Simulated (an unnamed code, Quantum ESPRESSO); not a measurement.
## BeSe (F-43m): third-order response

Aim: Raman and infrared lines of BeSe (F-43m).

Main program and level: Quantum ESPRESSO 8.0 development, patched; DFT LDA, scalar-relativistic, plane waves, PseudoDojo norm-conserving pseudopotentials.

The database entry behind the starting cell differs from later determinations by our own check (about 1.3 % short), so it need not match the best structure at ambient conditions.

### Step 1. Starting point

Symmetry: F-43m, No. 216, cubic system. The conventional cell has a = 5.070 Å, b = 5.070 Å, c = 5.070 Å, α = 90.00°, β = 90.00°, γ = 90.00°. Be has 4 Se at 2.20 Å nearest. Nearest to Se lie 4 Be at 2.20 Å. Farther neighbours and most contacts between anions are not listed.

### Step 2. A probe with smearing

Before anything dear is run, a loose run with smearing shows whether this is a metal and how far the cell is from rest.

probe.in

```
&control
   calculation = 'scf'
   prefix = 'x'
   outdir = './tmp'
   pseudo_dir = './pseudo'
   tprnfor = .true.
   tstress = .true.
   verbosity = 'high'
/
&system
   ibrav = 2
   celldm(1) = 9.58091145
   nat = 2
   ntyp = 2
   ecutwfc = 88.0
   occupations = 'smearing'
   smearing = 'gaussian'
   degauss = 0.01
/
&electrons
   conv_thr = 1.0d-07
   mixing_beta = 0.7
   electron_maxstep = 100
/
ATOMIC_SPECIES
 Be      9.0122  Be.upf
 Se     78.9710  Se.upf
ATOMIC_POSITIONS crystal
 Be     0.000000000   0.000000000   0.000000000
 Se     0.250000000   0.250000000   0.250000000
K_POINTS automatic
 6 6 6 0 0 0
```

Started as:

```sh
OMP_NUM_THREADS=1 mpirun -n 2 pw.x -nk 2 -in probe.in > probe.out
```

Output:

```text
[banners, grids, parts of the stress and lines that vanish by symmetry left out]
Program PWSCF v.8.0dev
     bravais-lattice index     =            2
     lattice parameter (alat)  =       9.5809  a.u.
[...]
kinetic-energy cutoff     =      88.0000  Ry
     charge density cutoff     =     352.0000  Ry
     scf convergence threshold =      1.0E-07
[...]
Exchange-correlation= SLA-PW-NOGX-NOGC
                           (   1   4   0   0   0   0   0)
[...]
24 Sym. Ops. (no inversion) found
[...]
(     0          1          0      )
                  (     0          0          1      )
[...]
(  0.0000000  1.0000000  0.0000000 )
                  (  0.0000000  0.0000000  1.0000000 )
[...]
(     1          0         -1      )
                  (     0          0         -1      )
[...]
(  0.0000000  1.0000000  0.0000000 )
[...]
(    -1          0          1      )
                  (    -1          0          0      )
[...]
(  0.0000000  0.0000000  1.0000000 )
                  (  0.0000000 -1.0000000  0.0000000 )
[...]
number of k points=    16  Gaussian smearing, width (Ry)=  0.0100
[...]
End of self-consistent calculation
[...]
the Fermi energy is     8.8669 ev
!    total energy              =    -270.14368390 Ry
[...]
convergence has been achieved in   5 iterations
[...]
atom    1 type  1   force =     0.00000000    0.00000000   -0.00000000
     atom    2 type  2   force =     0.00000000    0.00000000    0.00000000
[...]
Total force =     0.000000     Total SCF correction =     0.000000
[...]
total   stress  (Ry/bohr**3)                   (kbar)     P=        6.83
[...]
XML data file, charge density, pseudopotentials, collected wavefunctions

   JOB DONE.
```

Elapsed: 4.3 s, on 2 MPI ranks of Intel Xeon Platinum 8488C (Sapphire Rapids), shared host.

Read from the output:

* volume per atom: 16.29 Å³
* pressure: 0.6830 GPa
* gap on the k-mesh: 2.388 eV

A gap of 2.4 eV opens on this mesh, so the crystal is taken as an insulator; the start stands at 0.68 GPa.

### Step 3. Relaxation

The relaxation runs at a cutoff a fifth above that of the response, since stress converges more slowly with the basis than frequencies do. Forces and stress are brought to rest with tight thresholds.

relax.in

```
&control
   calculation = 'vc-relax'
   prefix = 'x'
   outdir = './tmp'
   pseudo_dir = './pseudo'
   tprnfor = .true.
   tstress = .true.
   forc_conv_thr = 2.0d-05
   etot_conv_thr = 1.0d-07
   nstep = 40
/
&system
   ibrav = 2
   celldm(1) = 9.58091145
   nat = 2
   ntyp = 2
   ecutwfc = 106
   occupations = 'fixed'
   nbnd = 12
/
&electrons
   conv_thr = 1.0d-11
   mixing_beta = 0.7
   electron_maxstep = 100
/
&ions
/
&cell
   press_conv_thr = 0.2
/
ATOMIC_SPECIES
 Be      9.0122  Be.upf
 Se     78.9710  Se.upf
ATOMIC_POSITIONS crystal
 Be     0.000000000   0.000000000   0.000000000
 Se     0.250000000   0.250000000   0.250000000
K_POINTS automatic
 8 8 8 0 0 0
```

Started as:

```sh
OMP_NUM_THREADS=1 mpirun -n 2 pw.x -nk 2 -in relax.in > relax.out
```

Output:

```text
[banners, grids, parts of the stress and lines that vanish by symmetry left out]
[banner, memory and clock lines left out]
Program PWSCF v.8.0dev

[...]
kinetic-energy cutoff     =     106.0000  Ry
     charge density cutoff     =     424.0000  Ry
     scf convergence threshold =      1.0E-11
[...]
energy convergence thresh.=      1.0E-07
     force convergence thresh. =      2.0E-05
     press convergence thresh. =      2.0E-01
     Exchange-correlation= SLA-PW-NOGX-NOGC
                           (   1   4   0   0   0   0   0)
[...]
24 Sym. Ops. (no inversion) found
[...]
number of k points=    29
[...]
End of self-consistent calculation
[...]
highest occupied, lowest unoccupied level (ev):     7.8843   10.2740
!    total energy              =    -270.14405632 Ry
[...]
convergence has been achieved in   9 iterations
[...]
atom    1 type  1   force =     0.00000000    0.00000000    0.00000000
     atom    2 type  2   force =     0.00000000    0.00000000    0.00000000
     Total force =     0.000000     Total SCF correction =     0.000000
[...]
total   stress  (Ry/bohr**3)                   (kbar)     P=        5.94
[...]
number of bfgs steps    =   0
[...]
CELL_PARAMETERS (alat=  9.58091145)
[...]
ATOMIC_POSITIONS (crystal)
Be               0.0000000000        0.0000000000        0.0000000000
Se               0.2500000000        0.2500000000        0.2500000000
[...]
New effective cutoffs (rho, wfc):  422.34  105.77
[...]
End of self-consistent calculation
[...]
highest occupied, lowest unoccupied level (ev):     7.8414   10.2379
!    total energy              =    -270.14407728 Ry
[...]
convergence has been achieved in   5 iterations
[...]
atom    1 type  1   force =    -0.00000000    0.00000000   -0.00000000
     atom    2 type  2   force =     0.00000000    0.00000000    0.00000000
     Total force =     0.000000     Total SCF correction =     0.000000
[...]
total   stress  (Ry/bohr**3)                   (kbar)     P=        3.33
[...]
number of bfgs steps    =   1
[...]
CELL_PARAMETERS (alat=  9.58091145)
[...]
ATOMIC_POSITIONS (crystal)
Be              -0.0000000000       -0.0000000000        0.0000000000
Se               0.2500000000        0.2500000000        0.2500000000
[...]
New effective cutoffs (rho, wfc):  421.41  105.53
[...]
End of self-consistent calculation
[...]
highest occupied, lowest unoccupied level (ev):     7.7945   10.1983
!    total energy              =    -270.14408687 Ry
[...]
convergence has been achieved in   6 iterations
[...]
atom    1 type  1   force =     0.00000000    0.00000000    0.00000000
     atom    2 type  2   force =    -0.00000000    0.00000000   -0.00000000
     Total force =     0.000000     Total SCF correction =     0.000000
[...]
total   stress  (Ry/bohr**3)                   (kbar)     P=        0.52
[...]
number of bfgs steps    =   2
[...]
CELL_PARAMETERS (alat=  9.58091145)
[...]
ATOMIC_POSITIONS (crystal)
[...]
New effective cutoffs (rho, wfc):  421.24  105.49
[...]
End of self-consistent calculation
[...]
highest occupied, lowest unoccupied level (ev):     7.7859   10.1910
!    total energy              =    -270.14408711 Ry
[...]
convergence has been achieved in   6 iterations
[...]
atom    1 type  1   force =     0.00000000    0.00000000    0.00000000
     atom    2 type  2   force =     0.00000000    0.00000000   -0.00000000
     Total force =     0.000000     Total SCF correction =     0.000000
[...]
total   stress  (Ry/bohr**3)                   (kbar)     P=        0.00
[...]
number of bfgs steps    =   3
[...]
small trust_radius: resetting bfgs history
[...]
CELL_PARAMETERS (alat=  9.58091145)
[...]
ATOMIC_POSITIONS (crystal)
[...]
New effective cutoffs (rho, wfc):  421.24  105.49
[...]
End of self-consistent calculation
[...]
highest occupied, lowest unoccupied level (ev):     7.7859   10.1910
!    total energy              =    -270.14408711 Ry
[...]
convergence has been achieved in   2 iterations
[...]
atom    1 type  1   force =     0.00000000    0.00000000   -0.00000000
     atom    2 type  2   force =     0.00000000    0.00000000    0.00000000
     Total force =     0.000000     Total SCF correction =     0.000000
[...]
total   stress  (Ry/bohr**3)                   (kbar)     P=        0.00
[...]
bfgs converged in   5 scf cycles and   4 bfgs steps
[...]
End of BFGS Geometry Optimization
     Final enthalpy           =    -270.1440871081 Ry
     File ./tmp/x.bfgs deleted, as requested
[...]
CELL_PARAMETERS (alat=  9.58091145)
[...]
ATOMIC_POSITIONS (crystal)
Be               0.0000000000        0.0000000000       -0.0000000000
Se               0.2500000000        0.2500000000        0.2500000000
[...]
Final scf calculation at the relaxed structure.
[...]
kinetic-energy cutoff     =     106.0000  Ry
     charge density cutoff     =     424.0000  Ry
     scf convergence threshold =      1.0E-13
[...]
press convergence thresh. =      2.0E-01
     Exchange-correlation= SLA-PW-NOGX-NOGC
                           (   1   4   0   0   0   0   0)
[...]
24 Sym. Ops. (no inversion) found
[...]
number of k points=    29
[...]
End of self-consistent calculation
[...]
highest occupied, lowest unoccupied level (ev):     7.7859   10.1910
!    total energy              =    -270.14408815 Ry
[...]
convergence has been achieved in  11 iterations
[...]
atom    1 type  1   force =     0.00000000    0.00000000    0.00000000
     atom    2 type  2   force =     0.00000000   -0.00000000    0.00000000
     Total force =     0.000000     Total SCF correction =     0.000000
[...]
total   stress  (Ry/bohr**3)                   (kbar)     P=        0.00
[...]
XML data file, charge density, pseudopotentials, collected wavefunctions
```

Elapsed: 39 s, on 2 MPI ranks; 77 s of CPU time.

The steps of the relaxation:

| step | energy less that of the first step (eV) | largest force (eV/Å) | pressure (GPa) | volume (Å³) |
| --- | --- | --- | --- | --- |
| 1 | 0.0000 | 0.0000 | 0.59 | 32.58 |
| 2 | -0.0003 | 0.0000 | 0.33 | 32.68 |
| 3 | -0.0004 | 0.0000 | 0.05 | 32.79 |
| 4 | -0.0004 | 0.0000 | 0.00 | 32.81 |
| 5 | -0.0004 | 0.0000 | 0.00 | 32.81 |
| 6 | -0.0004 | 0.0000 | 0.00 | 32.81 |

| conventional cell, symmetrised | before | after | change |
| --- | --- | --- | --- |
| a (Å) | 5.070 | 5.082 | +0.2 % |
| b (Å) | 5.070 | 5.082 | +0.2 % |
| c (Å) | 5.070 | 5.082 | +0.2 % |
| volume (Å³/atom) | 16.29 | 16.40 | +0.7 % |

The relaxed structure:

```
CELL_PARAMETERS angstrom
-2.54089 0.00000 2.54089
0.00000 2.54089 2.54089
-2.54089 2.54089 0.00000
ATOMIC_POSITIONS crystal
Be 0.00000 0.00000 0.00000
Se 0.25000 0.25000 0.25000
```

The last row of the table of steps is pw.x's closing run on a basis chosen anew for the final cell, so its energy can jump.

Read from the output:

- volume per atom: 16.40 Å³
- pressure: 0 GPa
- gap on the k-mesh: 2.405 eV

The volume changes by +0.7 % from the cell with which this run began.

### Step 4. Ground state

The response is built on this ground state, so it is converged far tighter than an energy would need. With a gap, occupations are fixed, which also allows the response to an electric field.

scf.in

```
&control
   calculation = 'scf'
   prefix = 'x'
   outdir = './tmp'
   pseudo_dir = './pseudo'
   tprnfor = .true.
   tstress = .true.
/
&system
   ibrav = 2
   celldm(1) = 9.6031654
   nat = 2
   ntyp = 2
   ecutwfc = 88.0
   occupations = 'fixed'
   nbnd = 12
/
&electrons
   conv_thr = 1.0d-12
   mixing_beta = 0.7
   electron_maxstep = 100
/
ATOMIC_SPECIES
 Be      9.0122  Be.upf
 Se     78.9710  Se.upf
ATOMIC_POSITIONS crystal
 Be     0.000000000   0.000000000   0.000000000
 Se     0.250000000   0.250000000   0.250000000
K_POINTS automatic
 8 8 8 0 0 0
```

Started as:

```sh
OMP_NUM_THREADS=1 mpirun -n 2 pw.x -nk 2 -in scf.in > scf.out
```

Output:

```text
[banners, grids, parts of the stress and lines that vanish by symmetry left out]
[banner, memory and clock lines left out]
Program PWSCF v.8.0dev

[...]
kinetic-energy cutoff     =      88.0000  Ry
     charge density cutoff     =     352.0000  Ry
     scf convergence threshold =      1.0E-12
[...]
Exchange-correlation= SLA-PW-NOGX-NOGC
                           (   1   4   0   0   0   0   0)
[...]
24 Sym. Ops. (no inversion) found
[...]
number of k points=    29
[...]
End of self-consistent calculation
[...]
highest occupied, lowest unoccupied level (ev):     7.7859   10.1910
!    total energy              =    -270.14404856 Ry
[...]
convergence has been achieved in  11 iterations
[...]
atom    1 type  1   force =     0.00000000    0.00000000    0.00000000
     atom    2 type  2   force =     0.00000000    0.00000000    0.00000000
     Total force =     0.000000     Total SCF correction =     0.000000
[...]
total   stress  (Ry/bohr**3)                   (kbar)     P=       -0.06
[...]
XML data file, charge density, pseudopotentials, collected wavefunctions
```

Elapsed: 10 s, on 2 MPI ranks; 20 s of CPU time.

Read from the output:

| Item | Value |
| --- | --- |
| pressure | -0.006000 GPa |

The cell stands at -0.0060 GPa, close enough for phonons.

[end of part 1 of 3]

[Host names and launcher messages were left out of these logs when they were recorded.]

[Logs are printed without paths, hosts, clocks, repeated set-up lines and the standing remarks that a program may print on its own settings, such as how far it seeks lower states.]

[Hosts, paths, dates, database ids (printed as entryN), source tags and the programs' standing remarks are cut or masked in the printed files.]
